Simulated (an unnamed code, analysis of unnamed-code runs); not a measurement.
# The vacancy V_S in MgS (Fm-3m) at charge +1, part 2 of 2

Aim: the structure, spin and electronic states of V_S in MgS (Fm-3m) with charge +1. The model is a cell of 54 host atoms with 1 S taken out.

unnamed code; plane-wave PAW DFT, r2SCAN; relaxation and single points of a defect supercell at fixed charge in a uniform background.

So far: Starting point; Relaxation, r2SCAN.

## Step 3: Single point on the relaxed structure

Level of this step: plane-wave PAW DFT, r2SCAN; single point of a charged defect supercell on the structure relaxed with r2SCAN (unnamed code).

Defect states can disperse in a cell of this size, so the energy is taken again at a 2×2×2 shifted mesh, on the relaxed structure. This run also reports how far each state near the gap is spread, and the spin density at the nuclei.

The sampling is now a 2×2×2 shifted mesh.

The input, qp1_M1.point/input.yaml:

```yaml
crystal:
  checkpoint: "../qp1_M1.relax_smeared.run"
  host: checkpoint
total_charge: 1
basis:
  ecutwfc: 500
  xc_grid: 2
hamiltonian:
  xc: r2scan
kpoints:
  mp_grid: { grid: [2, 2, 2], shift: [0.5, 0.5, 0.5] }
magnetization:
  spin_polarized: true
  initial_magnetization: 1
  spin_locking: { lock_magnetization: hard }
scf:
  occupations: { method: fermi_dirac, width: 0.01 }
  max_iter: 100
output:
  forces: true
  eigenvalues: true
  charged_corrections:
    epsilon: 5.53
    static_epsilon: 14.81
    defect_position: [0.5, 0.5, 0.5]
  eigenstates: { localisation: true }
  populations: true
  efg: {}
  band_densities: [{ bands: [v1, v1] }, { bands: [c1, c1] }]
  write_density: true
  write_potential: true
  volumetric_format: npy
  elf: true
checkpoint:
  read: "../qp1_M1.relax_smeared.run"
  write: "../qp1_M1.point.run"
  compress: false
  write_wavefunctions: false
  write_every: 100000
```

Launch:

```sh
dft run input.yaml --threads 4 --pin off --max-ram 7536MiB --backend cpu --events-out ev --progress --plain --runs-dir out
```

Numbers of over 12 decimals in the logs are rounded to 6 here.

The program printed:

```text
[...]
Warning: the atoms were moved onto the symmetric positions of the space group found under crystal.symmetry.tolerance 1.0e-5 (fractional; [...]
Warning: at least one further symmetry operation maps every atom of the structure, as the run holds it, onto an atom to within 2.45e-5 (fractional), and is not used: no operation is sought that the atoms, as the run holds them, miss by more than 2.00e-5, [...]
Warning: crystal.symmetry: narrowed to the stabiliser of the k-point mesh — unitary ops 2 → 1; [...]
[...]
Warning: checkpoint.read: the run can stay near the saved state's solution: 50 site(s) moved relative to the saved geometry (max |Δs| = 8.458e-6 fractional); [...]
crystal.checkpoint: the structure is that of <dir>, a `relax` run, at its step 5: its result, under r2scan at a charge of 1 e; 53 atoms read, 0 with a starting moment; crystal.structure_sha256 for this input is
[...]
Crystal: 53 atoms, lattice volume = 951.137 Å³
Basis set: ecut = 500 eV, 24045 PW (Γ), exchange–correlation on 162×162×162 points (8 copies of the dense FFT grid, shifted against one another)
Bands: 266, of which v1, the nominal top of the filled ones, is band 213 counted from 1 (212 counted from 0)
Symmetry: 1 space group operations
k-points: 4 of 8 (time reversal used)
[...]
Starting moments: Σ|m| = 1 μB on 53 of 53 sites; this step starts from the density that it was given
[...]
SCF iter  11: F=-75658.215159 eV  HF=-75658.215159 eV  |F-HF|=9.95e-9  |Δ(HF+E_count)|=   1.35e-8  Δρ=5.63e-7 (↑5.63e-7 ↓5.58e-7)  dr2=5.20e-9  dr2_τ=3.09e-10  dr2_m=5.10e-11  M=1.000 μB ∫|m|=1.058 μB  ethr=2.73e-12  ⟨swp⟩=6.1  Hψ=9581  notcnv=0
SCF 1 converged in 11 iterations: F = -75658.215159 eV  dr2 = 5.20e-9
[...]
this state was not tested for a lower state beside it, because the mixer in use, unlike msr1, does not test its closes by its own steps (another_mixer; see scf.mixing.algorithm and scf.lower_state_search)
SCF converged after 11 iterations
Magnetization: 1.0000 μB (213.0000 up, 212.0000 down)
Absolute magnetization: 1.0577 μB (∫|ρ↑−ρ↓|, with the PAW one-centre terms)
[...]
Per-site moments (μB) at R_I (Å): [(-3.529686469566782e-5, 1.063979), (0.000201731, 1.072114), (0.00148399, 1.072114), [... 50 left out ...]
Free energy (F): -75658.215159 eV
[...]
Internal energy: -75658.215159 eV  (E = F + TS)
E sigma→0 (E₀):  -75658.215159 eV
Fermi energy:    8.154461 (↑ 8.753168, ↓ 7.217346) eV
[...]
--- Forces (eV/Å), atoms counted from 1 ---
  atom   1  Mg    -0.00034257     0.00030326     0.00007017
  atom   2  S     -0.00240110    -0.00186804    -0.00194015
  [... 21 atoms left out ...]
  atom  24  S     -0.00030390     0.00968028    -0.00980978
  [... 3 atoms left out ...]
  atom  28  Mg    -0.00140974    -0.00088769     0.05486384
  [... 3 atoms left out ...]
  atom  32  Mg    -0.00166116     0.05530925    -0.00092792
  [... 1 atom left out ...]
  atom  34  Mg    -0.05538225     0.00158001     0.00128607
  [... 4 atoms left out ...]
  atom  39  S     -0.01012392     0.01010412     0.00021325
  [... 3 atoms left out ...]
  atom  43  S     -0.01018857     0.00033467     0.01009317
  atom  44  Mg     0.05522138    -0.00063383    -0.00090351
  atom  45  S     -0.00010929     0.00903754     0.00896028
  atom  46  Mg     0.00055234    -0.05538946     0.00131148
  [... 3 atoms left out ...]
  atom  50  Mg     0.00080040     0.00133366    -0.05548582
  [... 3 atoms left out ...]
  max |Σ_I F_I| component: 2.03e-2 eV/Å
--- PAW observables at the nuclei: V_zz in 10²¹ V/m², potentials from the cell's mean, atoms counted from 1 ---
  [... 46 lines on atoms farther from the defect left out ...]
  atom  24  S  V_zz =    +1.412141   η = 0.5228   by run symmetry: allowed
            electrostatic potential = -1632.788705 V   contact ρ = 19733.880015 e/Å³   contact ρ_s (e/Å³): all electrons +0.154781, valence +0.150731
  [... 6 lines on atoms farther from the defect left out ...]
  atom  28  Mg V_zz =    +0.793798   η = 0.0102   by run symmetry: allowed
[...]
atom  32  Mg V_zz =    +0.793760   η = 0.0103   by run symmetry: allowed
[...]
atom  34  Mg V_zz =    +0.793755   η = 0.0104   by run symmetry: allowed
[...]
atom  39  S  V_zz =    +1.414220   η = 0.5209   by run symmetry: allowed
[...]
atom  43  S  V_zz =    +1.412673   η = 0.5220   by run symmetry: allowed
[...]
atom  44  Mg V_zz =    +0.793628   η = 0.0101   by run symmetry: allowed
[...]
atom  45  S  V_zz =    +1.468714   η = 0.4675   by run symmetry: allowed
[...]
atom  46  Mg V_zz =    +0.793329   η = 0.0102   by run symmetry: allowed
[...]
atom  50  Mg V_zz =    +0.793968   η = 0.0102   by run symmetry: allowed
[...]
--- Charged-cell corrections in eV (Makov–Payne, q = +1.000 e, ε = 5.530 of the electrons, 14.810 with the ions) ---
[...]
E_corr1          = +0.382374  (monopole, q²α_M/2εL)
  F Makov-Payne    = n/a  (the rows are of the electrons' constant alone; dft place-levels tells what screens the charge)
[...]
--- Band table (eV; the first three rows and the last of 8) ---
[...]
[... further k-points left out ...]
--- Löwdin populations: 53 sites ---
  site symbol       q [e]    m [muB]
     0     Mg      8.5137     0.0010
     1      S      7.3309     0.0002
  [... 21 atoms left out ...]
    23      S      7.3248     0.0139
  [... 3 atoms left out ...]
    27     Mg      8.5783     0.0636
  [... 3 atoms left out ...]
    31     Mg      8.5783     0.0635
  [... 1 atom left out ...]
    33     Mg      8.5783     0.0635
  [... 4 atoms left out ...]
    38      S      7.3248     0.0139
  [... 3 atoms left out ...]
    42      S      7.3248     0.0139
    43     Mg      8.5784     0.0636
    44      S      7.3247     0.0133
    45     Mg      8.5784     0.0636
  [... 3 atoms left out ...]
    49     Mg      8.5783     0.0635
  [... 3 atoms left out ...]
  spilling = 0.009431 (of n_electrons = 425.000000)
--- Band densities, each state counted as filled ---
  window                                       electrons  max residual (eV)  cut levels
  bands: [v1, v1]                    1.000000 + 1.000000             3.7e-4           0
  bands: [c1, c1]                    1.000000 + 1.000000             3.5e-4           0
```

Wall time 1.9 min (4 threads of Intel Xeon 6975P-C (Granite Rapids), shared host); peak memory 6.6 GiB; 7.1 min of CPU time.

In the SCF lines HF is the Harris–Foulkes energy and dr2 the Hartree energy of the density residual, in eV; the loop may stop once dr2 is under the threshold and the program's other checks hold. Hψ counts applications of the Hamiltonian.

Under r2SCAN at a 2×2×2 shifted mesh the largest force component on this structure is 0.06 eV/Å.

States next to the filling edge at the first k-point, on the run's own zero (eigenstates.tsv). The participation number counts the atoms that a state is spread over, of 53; bands count from 0.

```csv
spin,band,energy (eV),occupation,participation,largest share on,share
down,206,5.449,1.00,23.0,S35,0.08
down,207,5.475,1.00,28.8,S39,0.05
down,208,5.582,1.00,30.3,S2,0.05
down,209,5.582,1.00,30.3,S2,0.05
down,210,5.846,1.00,30.1,S6,0.04
down,211,5.846,1.00,30.1,S4,0.05
down,212,8.582,0.00,14.5,Mg28,0.10
down,213,10.302,0.00,36.0,Mg1,0.06
down,214,10.336,0.00,37.5,Mg42,0.06
down,215,10.336,0.00,37.5,Mg11,0.05
down,216,10.560,0.00,34.8,Mg27,0.07
up,207,5.466,1.00,29.0,S39,0.05
up,208,5.573,1.00,30.6,S2,0.05
up,209,5.573,1.00,30.6,S2,0.05
up,210,5.839,1.00,29.8,S6,0.05
up,211,5.839,1.00,29.8,S4,0.05
up,212,7.428,1.00,13.1,Mg28,0.11
up,213,10.179,0.00,31.3,Mg28,0.06
up,214,10.326,0.00,37.7,Mg42,0.06
up,215,10.326,0.00,37.7,Mg11,0.05
up,216,10.495,0.00,34.4,Mg27,0.07
up,217,10.607,0.00,36.1,Mg15,0.06
```

Under r2SCAN at the first k-point of a 2×2×2 shifted mesh, the highest filled state is spin up, spread over 13 of 53 atoms, and the lowest empty one, 1.15 eV above it, is spin down, spread over 14 of 53 atoms.

Valence electrons by atom (Löwdin), nearest atoms first, with the excess over far atoms of the same element, which can also hold differences between inequivalent host sites (the log counts sites from 0):

```csv
atom,distance from the centre (Å),electrons,excess
Mg46,2.71,8.578,0.059
Mg44,2.71,8.578,0.059
Mg50,2.72,8.578,0.059
Mg28,2.72,8.578,0.059
Mg34,2.72,8.578,0.059
Mg32,2.72,8.578,0.059
S39,3.63,7.325,-0.010
S45,3.64,7.325,-0.010
```

The atoms' spheres hold 0.26 of the 1 μB, none over 0.02 μB.

Isotropic hyperfine couplings from the contact spin densities (Fermi contact term with core polarisation, no dipolar part), the largest:

```csv
atom,isotope,distance from the centre (Å),contact spin density (e/Å³),A (MHz)
S22,33S,3.64,0.160,8.1
S45,33S,3.64,0.160,8.1
S26,33S,3.64,0.160,8.1
S29,33S,3.64,0.160,8.1
S10,33S,3.65,0.160,8.1
S33,33S,3.64,0.160,8.1
S39,33S,3.63,0.155,7.9
S24,33S,3.64,0.155,7.9
S43,33S,3.64,0.155,7.9
S12,33S,3.65,0.155,7.9
```

Spin density in the ac plane at fractional y = 0.500, through the centre, with atoms of S within 0.45 Å of it.

Ten even steps from '_' (-0.07 × 1e-2 e/Å³) to '@' (4.15 × 1e-2 e/Å³), each cell a mean:
```
______________________________________________________________
__......____________________......____________________________
____..::..____________________::::..__________________________
______________..______________________________________________
____________....____________....______________________________
__________......________________....__________________________
________________________..____________________________________
____________________..::----::..______________________________
__________________..::==++++++==--..__________________________
__________________..--++**##%%##**==--..______________________
____..____....____..--++##%%@@@@%%##++--..____....____..______
__....::..__..______::==##%%@@@@@@%%##++::______..____::....__
____......__....____..--++##%%@@@@@@%%**==..____....__......__
______________..______..--++##%%%%%%%%**==::__________________
________________________..::==++**##**++==::..________________
____________________________..::--====--::..__________________
________________________________....::....____________________
______________________________________________________________
____________________________......____________......__________
________________________________....__________....____________
____________________________....______________________....____
____________________________..::::____________________::::..__
______________________________....______________________....__
______________________________________________________________
```
Columns run along a (11.0 Å), rows up along c (11.0 Å). Atoms in or near the plane, at fractional coordinates: S at (0.17, 0.17), S at (0.17, 0.50), S at (0.17, 0.83), S at (0.50, 0.17), S at (0.50, 0.83), S at (0.83, 0.17), S at (0.83, 0.50), S at (0.83, 0.83).

Valence density in the ac plane at fractional y = 0.500, through the centre, with atoms of S within 0.45 Å of it. It is the smooth field of the valence electrons, not physical close to the nuclei.

Ten even steps from '0' (0.0 e/Å³) to '9' (1.1 e/Å³), each cell a mean:
```
0011100000001111000000111100000
0135542000013554210001246531000
0259997310014899731001379995200
0149628731013882784100269349620
0026957952001596696200137859831
0002589852000147996310013689741
0000123431000012343200000123321
0000000110000000011000000000100
0111110000000000000000111100000
0145642000000000000001356531000
0259997310000000000001389985200
0149628731000000000000279359510
0025967952000000000000138859831
0001479852000000000000013689731
0000123321000000000000000133321
0000000000000000000000000000000
0111100000001211000000122100000
0245542000013565310001356531000
0269997310014999841001389995200
0159628730013882684100279349520
0026967951001487797200138869831
0002489852000136886210012588631
0000123321000001232100000123321
0000000100000000000000000000000
```
Columns run along a (11.0 Å), rows up along c (11.0 Å). Atoms in or near the plane, at fractional coordinates: S at (0.17, 0.17), S at (0.17, 0.50), S at (0.17, 0.83), S at (0.50, 0.17), S at (0.50, 0.83), S at (0.83, 0.17), S at (0.83, 0.50), S at (0.83, 0.83).

Electrostatic potential energy in the ac plane at fractional y = 0.500, through the centre, with atoms of S within 0.45 Å of it. With pseudopotentials it is smooth inside the atoms' cores, unlike the true potential.

Ten even steps from '_' (-30 eV) to '@' (11 eV), each cell a mean:
```
@@@@@@@@@@@@@@@@@@@@@@@@@@@@@@@@@@@@@@@@@@@@@@@@@@@@@@@@@@@@@@
@@@@%%####%%@@@@@@@@@@@@%%####%%@@@@@@@@@@@@@@##**##%%@@@@@@@@
@@@@##::__..++%%@@@@@@@@##--__..==%%@@@@@@@@%%++____::**@@@@@@
@@@@##::__::__==%%@@@@@@%%--__::__--%%@@@@@@@@++__......**@@@@
@@@@@@**....__..##@@@@@@@@##::______++@@@@@@@@%%==__..__--%%@@
@@@@@@@@##--..--##@@@@@@@@@@%%==::::**@@@@@@@@@@%%**--::++%%@@
@@@@@@@@@@@@%%%%@@@@@@@@@@@@@@@@%%%%%%@@@@@@@@@@@@@@@@%%%%@@@@
@@@@@@@@@@@@@@@@@@@@@@@@@@@@@@@@@@@@@@@@@@@@@@@@@@@@@@@@@@@@@@
@@@@@@@@@@@@@@@@@@@@@@@@@@@@@@@@@@@@@@@@@@@@@@@@@@@@@@@@@@@@@@
@@@@%%##**##@@@@@@@@@@@@@@@@@@@@@@@@@@@@@@@@@@##**##%%@@@@@@@@
@@@@##::__..==%%@@@@@@@@@@@@@@@@@@@@@@@@@@@@%%==____::##@@@@@@
@@@@##::__::__==%%@@@@@@@@@@@@@@@@@@@@@@@@@@@@++__::....##@@@@
@@@@@@**..____..**@@@@@@@@@@@@@@@@@@@@@@@@@@@@%%--__..__==%%@@
@@@@@@@@##==::--##@@@@@@@@@@@@@@@@@@@@@@@@@@@@@@%%**--::++%%@@
@@@@@@@@@@@@%%%%@@@@@@@@@@@@@@@@@@@@@@@@@@@@@@@@@@@@%%%%%%@@@@
@@@@@@@@@@@@@@@@@@@@@@@@@@@@@@@@@@@@@@@@@@@@@@@@@@@@@@@@@@@@@@
@@@@@@@@@@@@@@@@@@@@@@@@@@@@@@@@@@@@@@@@@@@@@@@@@@@@@@@@@@@@@@
@@@@%%##**%%@@@@@@@@@@@@%%##**##@@@@@@@@@@@@@@##****%%@@@@@@@@
@@@@**..__..++%%@@@@@@@@##--____--##@@@@@@@@%%==____::**@@@@@@
@@@@##..__::__==%%@@@@@@%%==__::__::##@@@@@@@@++__......**@@@@
@@@@@@**..____..##@@@@@@@@##::______++@@@@@@@@%%==______==%%@@
@@@@@@@@##==::==##@@@@@@@@@@%%++----**@@@@@@@@@@@@**----**%%@@
@@@@@@@@@@@@%%%%@@@@@@@@@@@@@@@@%%%%@@@@@@@@@@@@@@@@@@%%%%@@@@
@@@@@@@@@@@@@@@@@@@@@@@@@@@@@@@@@@@@@@@@@@@@@@@@@@@@@@@@@@@@@@
```
Columns run along a (11.0 Å; values clipped at the 3rd and 97th percentile), rows up along c (11.0 Å). Atoms in or near the plane, at fractional coordinates: S at (0.17, 0.17), S at (0.17, 0.50), S at (0.17, 0.83), S at (0.50, 0.17), S at (0.50, 0.83), S at (0.83, 0.17), S at (0.83, 0.50), S at (0.83, 0.83).

From the caveats of place-levels on the r2SCAN run of this state at a 2×2×2 shifted mesh, each cut to its opening words:

- charge +1 (1 μB): its alignment with the host at atomic sites is doubtful: the cell is too small to show whether the defect's potential has decayed: take a larger one
- charge +1 (1 μB): flagged: stability check not made

## Step 4: Outcome

| Property | Result |
| --- | --- |
| charge | +1 |
| total moment | 1.00 μB, locked in the input |
| energy gained in the first finished relaxation of this state as set up | 0.75 eV, from the randomly displaced start |
| largest displacement from the ideal sites | 0.12 Å |
| atoms nearest to the centre | Mg 2.71, Mg 2.71, Mg 2.72, Mg 2.72, Mg 2.72, Mg 2.72 Å |
| highest filled state at the first k-point | spin up, spread over 13 of 53 atoms |
| lowest empty state at the first k-point | 1.15 eV above it, spin down, spread over 14 of 53 atoms |
| largest contact hyperfine coupling | 8.1 MHz (33S, S22) |

**Reading.** At charge +1 the cell relaxes by 0.75 eV from its start (a figure that depends in part on that start) in its first finished relaxation; after the last one (r2SCAN) atoms stand up to 0.12 Å from the ideal sites; at the first k-point the highest filled state is spread over 13 of 53 atoms and the lowest empty one lies 1.15 eV above it. place-levels (r2SCAN) holds charge +1 at 1 μB. The energy fell by 0.752 eV from the randomly displaced start; against the sites as typed, Mg32 ends farthest off, by 0.12 Å, once the mean shift is taken out. Against a neutral run at the same places, place-levels reads the difference in charge as narrow (0.60 Å where it is widest against the cell, wide from 1.56 Å); the carrier so read can be that of either run. What this leaves open: r2SCAN makes the gap too small and tends to spread out bound carriers.

[Logs are printed without paths, hosts, clocks, repeated set-up lines and the standing remarks that a program may print on its own settings, such as how far it seeks lower states.]

[Hosts, paths, dates, database ids (printed as entryN), source tags and the programs' standing remarks are cut or masked in the printed files.]

[A defect's name tells the site on which it was built; relaxed atoms can leave that site.]

[For some hosts the program warned that the k-mesh of the response run may be too coarse for force constants and the static dielectric constant; such warnings are not shown here.]
